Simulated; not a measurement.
# SnTe (Fm-3m): pressure against volume, fitted and tested on a withheld row

The database entry behind the starting cell differs from later determinations by our own check (about 0.3 % short), so it need not match the best structure at ambient conditions.

System: SnTe (Fm-3m), 1 Sn and 1 Te in the cell. From the study “Phonons of SnTe (Fm-3m) against volume”.

Method: DFT PBEsol, scalar-relativistic, plane waves, PAW; PAW set soft_1. Settings shared by all rows: cutoff 420 eV. At volume ratio 1.04 and 1.06 the gap on the mesh is under 0.05 eV, where mesh and smearing no longer suit, so these members are left out. Spin-orbit coupling is left out, which can matter for the heavy elements here. The PAW files were made for PBE; the program adapts parts of them to the functional of the run, but their partial waves stay those of PBE, an approximation that was not tested in this session. Only the zone centre was solved, so an instability at another wavevector cannot show here.

Each row is one cell with its response, relaxed at fixed volume as far as symmetry leaves anything free; energies are extrapolated to zero smearing, and E0 is that at rest; imaginary frequencies occur in the series; members with a gap under 0.05 eV are left out; shape and atoms are relaxed in each cell where symmetry leaves them free.

Results; the value marked ? is withheld:

| volume (Å³/atom) | pressure (GPa) |
| --- | --- |
| 27.973 | 6.320 |
| 28.595 | 4.762 |
| 29.217 | 3.370 |
| 29.838 | 2.123 |
| 30.46 | 1.006 |
| 30.771 | 0.493 |
| 31.081 | ? |
| 31.703 | -0.890 |

Q: What pressure should the row at volume = 31.081 Å³/atom hold? Fit a suitable law to the other rows.

**Law.** The bulk modulus is B = −dP/d ln V, and it changes with volume, so the pressure is fitted as a parabola in u = ln(V/30.46). In symbols, P = c0 + c1 u + c2 u², with pressure in GPa.

**Fit.** Least squares on 7 rows gives c0 = 0.9996, c1 = -51.9638 and c2 = 122.213.

| volume (Å³/atom) | u | computed | fit | computed − fit |
| --- | --- | --- | --- | --- |
| 27.973 | -0.085175 | 6.320 | 6.3122 | 0.0078 |
| 28.595 | -0.063182 | 4.762 | 4.7707 | -0.0087 |
| 29.217 | -0.041664 | 3.370 | 3.3767 | -0.0067 |
| 29.838 | -0.020632 | 2.123 | 2.1237 | -0.0007 |
| 30.46 | 0 | 1.006 | 0.9996 | 0.0064 |
| 30.771 | 0.010158 | 0.493 | 0.4843 | 0.0087 |
| 31.703 | 0.039997 | -0.890 | -0.8833 | -0.0067 |

At V = 30.46, where u = 0, the slope gives B = −dP/d ln V = 52 GPa. The fit crosses zero pressure at u = 0.0202, V = 31.08 Å³/atom.

**Prediction.** At volume = 31.081 Å³/atom, u = 0.020182, so the law predicts 0.0006 GPa. The computed value is 0.006 GPa, 0.0054 above the prediction. The row lies between fitted rows, so this is an interpolation. The miss is smaller than the rms residual of the fit, 0.0070.

Measured cost of this study's runs, whether or not they are used above (PBEsol, SnTe, 2 atoms, cutoff 420 eV), all on 4 threads of Intel Xeon at 2.60GHz (Ice Lake), shared host:

| run | k-mesh | runs | wall time |
| --- | --- | --- | --- |
| cell relaxation | 10×10×10 | 1 | 3.2 s |
| cell relaxation | 12×12×12 | 1 | 2.7 s |
| DFPT phonons | 12×12×12 | 8 | 9.4 to 11 s each |
| SCF | 12×12×12 | 7 | 0.99 to 1.2 s each |

[Hosts, paths, dates, database ids (printed as entryN), source tags and the programs' standing remarks are cut or masked in the printed files.]
